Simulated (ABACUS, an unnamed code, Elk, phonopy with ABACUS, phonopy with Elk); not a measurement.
# NaI (Fm-3m): zone-centre modes from displaced atoms

Is this structure of NaI (Fm-3m) stable at the zone centre, and do the programs agree?

Main program and level: unnamed code; DFT PBE, scalar-relativistic, plane waves, PAW (first level).

### 1. The starting structure

It takes space group Fm-3m (No. 225, cubic). Conventional cell: a = 6.473 Å, b = 6.473 Å, c = 6.473 Å, α = 90.00°, β = 90.00°, γ = 90.00°. Nearest to Na lie 6 I at 3.24 Å. Nearest to I lie 6 Na at 3.24 Å. Farther neighbours and most contacts between anions are not listed.

### 2. A probe with smearing

A cheap run with smearing and empty bands tells whether the crystal has a gap, which sets the smearing width and the k meshes later on.

File input.yaml:

```yaml
crystal:
  lattice:
    - [-3.2364, 0.0, 3.2364]
    - [0.0, 3.2364, 3.2364]
    - [-3.2364, 3.2364, 0.0]
  atoms:
    - { symbol: Na, position: [0.0, 0.0, 0.0] }
    - { symbol: I, position: [0.5, 0.5, 0.5] }
kpoints:
  mp_grid: { grid: [6, 6, 6] }
hamiltonian:
  xc: pbe
scf:
  occupations: { method: gaussian, width: 0.1 }
output:
  forces: true
  stress: true
  eigenvalues: true
```

Started as:

```console
> dft run input.yaml --threads 2 --pin off --max-ram 5120MiB --backend cpu --events-out ev --progress --plain --runs-dir out
```

Numbers of over 12 decimals in the logs are rounded to 6 here.

What it wrote:

```text
Engine: dft, x86_64-unknown-linux-gnu
Pseudopotentials: kind: paw
Pseudopotential: Na, paw, valence charge 9, recommended cutoff 420 eV (normal), Na.paw
Pseudopotential: I, paw, valence charge 17, recommended cutoff 420 eV (normal), I.paw
Functional definition: PBE
  parameter kappa = 0.804
  parameter beta = 0.066725
  exchange = pbe_x(kappa = kappa, mu = beta*pi^2/3)
  correlation = pbe_c(beta = beta)
Crystal: 2 atoms, lattice volume = 67.798 Å³
Basis set: ecut = 420 eV, 1363 PW (Γ), exchange–correlation on 64×64×64 points (8 copies of the dense FFT grid, shifted against one another)
Bands: 17, of which v1, the nominal top of the filled ones, is band 13 counted from 1 (12 counted from 0)
Symmetry: 48 space group operations
Space group: Fm-3m (ITA 225), of the structure as read, at distance tolerance 4.1e-5 Å
k-points: 16 of 216
Non-local potential: Na, projectors of the file, l = 0: 3, l = 1: 2, l = 2: 1
[...]
E_aug_tail   = -0.000041  (compensation charges beyond the density's cutoff)
  E_ewald      = -2257.850118
  E_smearing   = -0.000000  (= −TS)
  E_closure    = -0.000000  (closes the sum)
  Σ components = -9001.882579   (vs F -9001.882579, Δ=0.00e0)
--- Forces (eV/Å), atoms counted from 1 ---
  atom   1  Na     0.00000000     0.00000000    -0.00000000
  atom   2  I     -0.00000000    -0.00000000     0.00000000
  max |Σ_I F_I| component: 3.31e-29 eV/Å
--- Stress (GPa, compression-positive) ---
        0.419603      -0.000000      -0.000000
       -0.000000       0.419603       0.000000
       -0.000000      -0.000000       0.419603
  P = ⅓ Tr σ = 0.4196 GPa (4.196 kbar)
--- Band table (eV; the first three rows and the last of 16) ---
  k-point 0: bands = [... 9 lower, -7.9833, 3.0333, 3.0333, 3.0333, 6.6774, 10.9946, 10.9946, 10.9946]
  k-point 1: bands = [... 9 lower, -7.9097, 2.3014, 2.9583, 2.9583, 7.4883, 10.5011, 11.1837, 11.1837]
  k-point 2: bands = [... 9 lower, -7.7538, 1.2740, 2.8184, 2.8184, 8.1411, 10.7586, 10.7586, 11.0382]
  k-point 15: bands = [... 9 lower, -7.5876, 1.3665, 1.9305, 2.1475, 8.3968, 9.5482, 11.6150, 11.6744]
[key lines of the parts left out:]
SCF converged after 10 iterations
Free energy (F): -9001.882579 eV
Fermi energy:    4.856872 eV
```

It took 6.5 s on 2 threads of Intel Xeon 6975P-C (Granite Rapids), shared host; peak memory 0.4 GiB.

Worked out from the results:

```yaml
pressure: 0.4196 GPa
gap_on_the_k_mesh: 3.644 eV
volume_per_atom: 33.90 Å³
```

A gap of 3.6 eV opens on this mesh, so the crystal is taken as an insulator; the start stands at 0.42 GPa.

### 3. Relaxation

Harmonic phonons need atoms free of forces, and the cell at zero pressure is wanted, so the reference level first brings cell and atoms to rest.

input.yaml, the sections that differ from step 2:

```yaml
scf:
  occupations: { method: gaussian, width: 0.02 }
relax:
  adjacent_minimum: "off"
  f_tol: 0.005
  max_steps: 80
  cell: { stress_tol: 0.05 }
# crystal, kpoints, hamiltonian, output: as in step 2
```

What it wrote:

```text
[...]
Crystal: 2 atoms, lattice volume = 67.798 Å³
Basis set: ecut = 420 eV, 1363 PW (Γ), exchange–correlation on 64×64×64 points (8 copies of the dense FFT grid, shifted against one another)
Bands: 17, of which v1, the nominal top of the filled ones, is band 13 counted from 1 (12 counted from 0)
Symmetry: 48 space group operations
[...]
k-points: 16 of 216
[...]
SCF iter   1: F=—  HF=-9001.882683 eV  |F-HF|=—  |Δ(HF+E_count)|=         —  Δρ=5.23e-4  dr2=3.86e-4  ethr=1.77e-3  ⟨swp⟩=6.4  Hψ=1482  notcnv=0
[...]
SCF iter  10: F=-9001.882579 eV  HF=-9001.882579 eV  |F-HF|=2.44e-10  |Δ(HF+E_count)|=   1.82e-7  Δρ=5.84e-7  dr2=3.65e-10  ethr=3.85e-10  ⟨swp⟩=3.4  Hψ=1170  notcnv=0
SCF 1 converged in 10 iterations: F = -9001.882579 eV  dr2 = 3.65e-10
[...]
relax step   1: F+E_penalty+E_count = -9001.88257931 eV  Δ(F+E_penalty+E_count) = +0.000e0 eV  max|allowed force component| = 2.335e-28 eV/Å  Δτ_max = 0.0000 Å  P = +0.420 GPa  Ω = 67.798 Å³  (10 SCF iters, dr2 threshold 1.00e-7 eV, accepted)
[...]
relax step   2: F+E_penalty+E_count = -9001.88420405 eV  Δ(F+E_penalty+E_count) = -1.625e-3 eV  max|allowed force component| = 7.100e-30 eV/Å  Δτ_max = 0.0000 Å  P = +0.212 GPa  Ω = 68.653 Å³  energy of the carried Pulay correction = -5.544e-5 eV  (4 SCF iters, dr2 threshold 2.00e-7 eV, accepted)
[...]
relax step   4: F+E_penalty+E_count = -9001.88487212 eV  Δ(F+E_penalty+E_count) = -1.106e-4 eV  max|allowed force component| = 1.658e-29 eV/Å  Δτ_max = 0.0000 Å  P = +0.008 GPa  Ω = 69.553 Å³  stress off target by 7.65e-3 GPa  SCF on the basis re-selected at this cell (its energy is not comparable with the rows above)  (8 SCF iters)
basis re-selected at this cell: Δ(F+E_penalty+E_count) = -1.106e-4 eV, ΔP = -0.002 GPa vs the last step (what re-selecting the basis moved, of the pressure what is left beyond the Pulay correction that the steps carried, after the strain that the cell walked since its last selection, with what the two solves' SCF thresholds leave and, on support functions, any second-order correction that the steps lacked; it is no m [...]
SCF converged after 8 iterations
Free energy (F): -9001.884872 eV
[...]
Internal energy: -9001.884872 eV  (E = F + TS)
E sigma→0 (E₀):  -9001.884872 eV
Fermi energy:    4.591796 eV
[...]
--- Stress (GPa, compression-positive) ---
        0.007649       0.000000      -0.000000
        0.000000       0.007649      -0.000000
       -0.000000      -0.000000       0.007649
  P = ⅓ Tr σ = 0.0076 GPa (0.076 kbar)
--- Band table (eV; the first three rows and the last of 16) ---
  k-point 0: bands = [... 9 lower, -8.1499, 2.8030, 2.8030, 2.8030, 6.3805, 10.7617, 10.7617, 10.7617]
  k-point 1: bands = [... 9 lower, -8.0816, 2.1013, 2.7322, 2.7322, 7.1769, 10.2588, 10.9387, 10.9387]
  k-point 2: bands = [... 9 lower, -7.9374, 1.1152, 2.5998, 2.5998, 7.8776, 10.5033, 10.5033, 10.6854]
  k-point 15: bands = [... 9 lower, -7.7836, 1.2095, 1.7510, 1.9579, 8.1210, 9.3242, 11.3014, 11.3616]
--- Relaxed structure (3 steps of the walk, 3 accepted, 1 SCFs on fresh bases) ---
  F+E_penalty+E_count = -9001.88487212 eV   max|allowed force component| = 1.658e-29 eV/Å   (the final SCF, on the basis selected at the relaxed cell)
  cell:  # Å, volume = 69.5527 Å³
    - [-3.264085, 0, 3.264085]
    - [0, 3.264085, 3.264085]
    - [-3.264085, 3.264085, 0]
  atoms:
    - { symbol: Na, position: [0, 0, 0] }
    - { symbol: I, position: [0.5, 0.5, 0.5] }
```

Run time: 2.7 s. Hardware: 2 threads; peak memory 0.42 GiB.

Step by step:

| step | energy less that of the first step (eV) | largest force component (eV/Å) | pressure (GPa) | volume (Å³) |
| --- | --- | --- | --- | --- |
| 1 | 0.0000 | 0.0000 | 0.42 | 67.80 |
| 2 | -0.0016 | 0.0000 | 0.21 | 68.65 |
| 3 | -0.0022 | 0.0000 | 0.01 | 69.55 |
| 4* | -0.0023 | 0.0000 | 0.01 | 69.55 |

Relaxation steps marked * repeat the geometry before them on a plane-wave basis chosen anew for their cell, so energy and pressure can jump there.

Forces are held to the 48 operations that the run works with; a distortion that breaks them can't arise in this run.

```csv
"conventional cell, symmetrised",before,after,change
a (Å),6.473,6.528,+0.9 %
b (Å),6.473,6.528,+0.9 %
c (Å),6.473,6.528,+0.9 %
volume (Å³/atom),33.90,34.78,+2.6 %
```

The relaxed structure:

```
Na I
1.0
    -3.26408    0.00000    3.26408
     0.00000    3.26408    3.26408
    -3.26408    3.26408    0.00000
Na I
1 1
Cartesian
  0.0000 0.0000 0.0000
  -3.2641 3.2641 3.2641
```

Numbers from this step:

| Property | Result |
| --- | --- |
| pressure | 0.007649 GPa |
| gap on the k-mesh | 3.578 eV |
| volume per atom | 34.78 Å³ |

### 4. Tight relaxation

Linear response wants forces and stress near zero, so the relaxation is tightened. Mesh or smearing change with it, which can move the cell a little.

input.yaml, the sections that differ from step 3:

```yaml
crystal:
  lattice:
    - [-3.2640846465, 0.0, 3.2640846465]
    - [0.0, 3.2640846465, 3.2640846465]
    - [-3.2640846465, 3.2640846465, 0.0]
  atoms:
    - { symbol: Na, position: [0.0, 0.0, 0.0] }
    - { symbol: I, position: [0.5, 0.5, 0.5] }
scf:
  occupations: { method: fixed }
relax:
  adjacent_minimum: "off"
  f_tol: 0.001
  max_steps: 60
  cell: { stress_tol: 0.01 }
# kpoints, hamiltonian, output: as in step 3
```

What it wrote:

```text
[...]
Crystal: 2 atoms, lattice volume = 69.553 Å³
Basis set: ecut = 420 eV, 1363 PW (Γ), exchange–correlation on 64×64×64 points (8 copies of the dense FFT grid, shifted against one another)
Bands: 17, of which v1, the nominal top of the filled ones, is band 13 counted from 1 (12 counted from 0)
Symmetry: 48 space group operations
[...]
k-points: 16 of 216
[...]
SCF iter   1: F=—  HF=-9001.884970 eV  |F-HF|=—  |Δ(HF+E_count)|=         —  Δρ=5.17e-4  dr2=4.03e-4  ethr=1.77e-3  ⟨swp⟩=5.0  Hψ=1198  notcnv=0  defer=28
[...]
SCF iter   7: F=-9001.884872 eV  HF=-9001.884872 eV  |F-HF|=3.83e-8  |Δ(HF+E_count)|=   2.54e-8  Δρ=5.52e-6  dr2=4.97e-8  ethr=3.85e-10  ⟨swp⟩=7.8  Hψ=1338  notcnv=0
SCF 1 converged in 7 iterations: F = -9001.884872 eV  dr2 = 4.97e-8
[...]
relax step   1: F+E_penalty+E_count = -9001.88487210 eV  Δ(F+E_penalty+E_count) = +0.000e0 eV  max|allowed force component| = 2.549e-28 eV/Å  Δτ_max = 0.0000 Å  P = +0.008 GPa  Ω = 69.553 Å³  (7 SCF iters, dr2 threshold 1.00e-7 eV, accepted)
[...]
SCF 2 converged in 8 iterations: F = -9001.884872 eV  dr2 = 3.05e-13
relax step   2: F+E_penalty+E_count = -9001.88487212 eV  Δ(F+E_penalty+E_count) = -1.997e-8 eV  max|allowed force component| = 1.456e-28 eV/Å  Δτ_max = 0.0000 Å  P = +0.008 GPa  Ω = 69.553 Å³  stress off target by 7.65e-3 GPa  SCF on the basis re-selected at this cell (its energy is not comparable with the rows above)  (8 SCF iters)
[...]
SCF converged after 8 iterations
Free energy (F): -9001.884872 eV
[...]
Internal energy: -9001.884872 eV  (E = F + TS)
E sigma→0 (E₀):  -9001.884872 eV
Fermi energy:    2.802966 eV
[...]
--- Stress (GPa, compression-positive) ---
        0.007649       0.000000      -0.000000
       -0.000000       0.007649      -0.000000
       -0.000000       0.000000       0.007649
  P = ⅓ Tr σ = 0.0076 GPa (0.076 kbar)
--- Band table (eV; the first three rows and the last of 16) ---
  k-point 0: bands = [... 9 lower, -8.1499, 2.8030, 2.8030, 2.8030, 6.3805, 10.7617, 10.7617, 10.7617]
  k-point 1: bands = [... 9 lower, -8.0816, 2.1013, 2.7322, 2.7322, 7.1769, 10.2588, 10.9387, 10.9387]
  k-point 2: bands = [... 9 lower, -7.9374, 1.1152, 2.5998, 2.5998, 7.8776, 10.5033, 10.5033, 10.6854]
  k-point 15: bands = [... 9 lower, -7.7836, 1.2095, 1.7510, 1.9579, 8.1210, 9.3242, 11.3014, 11.3616]
--- Relaxed structure (1 steps of the walk, 1 accepted, 1 SCFs on fresh bases) ---
[...]
cell:  # Å, volume = 69.5527 Å³
    - [-3.2640846465, 0.0, 3.2640846465]
    - [0.0, 3.2640846465, 3.2640846465]
    - [-3.2640846465, 3.2640846465, 0.0]
  atoms:
    - { symbol: Na, position: [0.0, 0.0, 0.0] }
    - { symbol: I, position: [0.500000, 0.500000, 0.500000] }
```

The job ended after 1.4 s (2 threads; peak memory 0.41 GiB).

Little changed from the start: no atom moved by 0.005 Å and no cell edge by 0.1 %.

The pressure is down to 0.008 GPa, small enough for phonons.

### 5. Reference phonons by linear response

Linear response needs no supercell and no finite shift, so it serves as the reference. The response to a field is asked too, for the Born charges and infrared strengths.

input.yaml, the sections that differ from step 4:

```yaml
output:
  eigenvalues: true
phonons:
  method: dfpt
  dielectric: true
  rigid_motions: translations
# crystal, kpoints, hamiltonian, scf: as in step 4
# relax: removed
```

What it wrote:

```text
[...]
Crystal: 2 atoms, lattice volume = 69.553 Å³
Basis set: ecut = 420 eV, 1363 PW (Γ), exchange–correlation on 64×64×64 points (8 copies of the dense FFT grid, shifted against one another)
Bands: 17, of which v1, the nominal top of the filled ones, is band 13 counted from 1 (12 counted from 0)
Symmetry: 48 space group operations
k-points: 30 of 216 (irreducible under 8 space group operations, time reversal used)
[...]
SCF iter   1: F=—  HF=-9001.885025 eV  |F-HF|=—  |Δ(HF+E_count)|=         —  Δρ=5.12e-4  dr2=3.91e-4  ethr=1.77e-3  ⟨swp⟩=5.1  Hψ=2240  notcnv=0  defer=56
[...]
SCF iter  10: F=-9001.884872 eV  HF=-9001.884872 eV  |F-HF|=1.82e-12  |Δ(HF+E_count)|=  5.68e-10  Δρ=5.10e-8  dr2=2.93e-12  ethr=1.00e-12  ⟨swp⟩=8.3  Hψ=3367  notcnv=0
SCF 1 converged in 10 iterations: F = -9001.884872 eV  dr2 = 2.93e-12
[...]
NSCF: frozen V_eff on 3 k-points
DFPT response loops at Γ: preconditioner auto → none (the input reference at scf.mixing.eps_inf says where Resta's filter doesn't serve); β = 0.50; Broyden in place of MSR1
── the response to a field inside a basis, on 6×6×6 k-points: an SCF that follows is theirs, and a resumed run solves both again ──
Bands: 14, of which v1, the nominal top of the filled ones, is band 13 counted from 1 (12 counted from 0)
k-points: 28 of 216 (irreducible under 12 space group operations)
[...]
Eigensolver: Dense (28 Hₖ)
SCF iter   1: F=—  HF=-9001.883151 eV  |F-HF|=—  |Δ(HF+E_count)|=         —  Δρ=8.69e-5  dr2=8.92e-7  ethr=1.00e-1
[...]
SCF iter   3: F=-9001.883154 eV  HF=-9001.883154 eV  |F-HF|=3.34e-8  |Δ(HF+E_count)|=   6.67e-7  Δρ=9.04e-6  dr2=1.38e-8  ethr=7.06e-10
SCF 1 converged in 3 iterations: F = -9001.883154 eV  dr2 = 1.38e-8
[...]
SCF converged after 10 iterations
Free energy (F): -9001.884872 eV
[...]
Internal energy: -9001.884872 eV  (E = F + TS)
E sigma→0 (E₀):  -9001.884872 eV
Fermi energy:    2.802967 eV
[...]
--- Band table (eV; the first three rows and the last of 30) ---
  k-point 0: bands = [... 9 lower, -8.1499, 2.8030, 2.8030, 2.8030, 6.3805, 10.7617, 10.7617, 10.7617]
  k-point 1: bands = [... 9 lower, -8.0816, 2.1013, 2.7322, 2.7322, 7.1769, 10.2588, 10.9387, 10.9387]
  k-point 2: bands = [... 9 lower, -7.9374, 1.1152, 2.5998, 2.5998, 7.8775, 10.5033, 10.5033, 10.6854]
  k-point 29: bands = [... 9 lower, -7.7892, 0.9842, 2.0933, 2.0933, 7.2829, 8.4147, 12.5129, 13.9423]
--- Phonons (Γ-DFPT): 2 representative perturbations + reference, on 30 of 216 k-points (Σ response iterations 6) ---
  k mesh reduced under 8 symmetry operations, with k and −k counted as one. Each operation leaves every solved perturbation unchanged. A smaller set is not considered because the run solves the response to a homogeneous field
  ASR residual: 7.130e-5 → 0.000e0 eV/Å²; symmetrization residual: 3.395e-7 eV/Å²
  ASR residual per site (eV/Å²): 1.92e-5 7.13e-5
  Γ frequencies (cm⁻¹): 0.00 0.00 0.00 103.31 103.31 103.31
  ε∞ (high-frequency dielectric tensor):
        3.330965     0.000000     0.000000
        0.000000     3.330965    -0.000000
        0.000000    -0.000000     3.330965
  ε⁰ (static dielectric tensor: ions relaxed, cell fixed):
        8.314644    -0.000000    -0.000000
       -0.000000     8.314644     0.000000
       -0.000000     0.000000     8.314644
  ε⁰ − ε∞ (ionic part):
        4.983679    -0.000000    -0.000000
       -0.000000     4.983679     0.000000
       -0.000000     0.000000     4.983679
  softest optical mode at Γ: 103.31 cm⁻¹; the repairs (sum rule, projections) moved no ω² at Γ by more than (0.50 cm⁻¹)²
  Born effective charges Z* (e; rows j = field, columns β = displacement):
    site 0:
         1.20970   -0.00000   -0.00000
        -0.00000    1.20970   -0.00000
         0.00000    0.00000    1.20970
    site 1:
        -1.20970    0.00000    0.00000
         0.00000   -1.20970    0.00000
        -0.00000   -0.00000   -1.20970
  Z* charge neutrality: 6.613e-5 e pre-enforcement
  solved inside a basis spanned on kpoints, on 6×6×6 k-points, its susceptibility summed on 10×10×10: ε∞ is read to err by 7.2e-3, Z* by 1.8e-2 e (field_mesh: kpoints solves on kpoints); Z* is corrected for what the basis lacks
  optical modes at Γ without the LO–TO term, one row a degenerate level:
      ω (cm⁻¹)  modes    IR ((D/Å)²/amu)
        103.31      3             5.2037
  optical modes at Γ + LO–TO along q̂ = [1.0000, 0.0000, 0.0000]:
      ω (cm⁻¹)  modes    IR ((D/Å)²/amu)
        103.31      2             3.4691
        163.22      1             1.7346
  optical modes at Γ + LO–TO along q̂ = [0.0000, 1.0000, 0.0000]:
      ω (cm⁻¹)  modes    IR ((D/Å)²/amu)
        103.31      2             3.4691
        163.22      1             1.7346
  optical modes at Γ + LO–TO along q̂ = [0.0000, 0.0000, 1.0000]:
      ω (cm⁻¹)  modes    IR ((D/Å)²/amu)
        103.31      2             3.4691
        163.22      1             1.7346
```

Run time: 18 s. Hardware: 2 threads; peak memory 0.55 GiB.

Numbers from this step:

| Item | Value |
| --- | --- |
| sum-rule residual before enforcement | 7.13e-5 eV/Å² |
| miss of the charge sum rule | 6.61e-5 e |
| estimated error of the dielectric tensor | 0.007248 |
| estimated error of the Born charges | 0.01758 e |
| highest optical zone-centre mode (no LO-TO term) | 103.3 cm⁻¹ |
| lowest optical zone-centre mode | 103.3 cm⁻¹ |
| mean high-frequency dielectric constant | 3.331 |
| largest Born charge in size (third of the trace) | 1.210 e |
| mean static dielectric constant | 8.315 |
| highest mode moved by the LO-TO term | 163.2 cm⁻¹ |

No LO-TO term; unit eigenvectors of the mass-weighted matrix. The modes at Γ (shares of kinetic energy by element, %):

```csv
mode,frequency (cm⁻¹),symmetry,Na %,I %
1,0.0,T1u,15,85
2,0.0,T1u,15,85
3,0.0,T1u,15,85
4,103.3,T1u,85,15
5,103.3,T1u,85,15
6,103.3,T1u,85,15
```

Displacements in mode 5 (103.3 cm⁻¹), the largest set to 1:
```
Na1  1.00  0.00  0.00
I2  -0.18  0.00  0.00
```

Transverse modes. Infrared lines, with heights relative to the strongest:

```csv
position (cm⁻¹),label,"IR intensity ((D/Å)²/amu), degenerate modes summed, relative"
103,T1u,100
```

The lowest optical mode at Γ lies at 103 cm⁻¹.

(Continued in part 2 of 3.)

[Host names and launcher messages were left out of these logs when they were recorded.]

[Logs are printed without paths, hosts, clocks, repeated set-up lines and the standing remarks that a program may print on its own settings, such as how far it seeks lower states.]

[Hosts, paths, dates, database ids (printed as entryN), source tags and the programs' standing remarks are cut or masked in the printed files.]
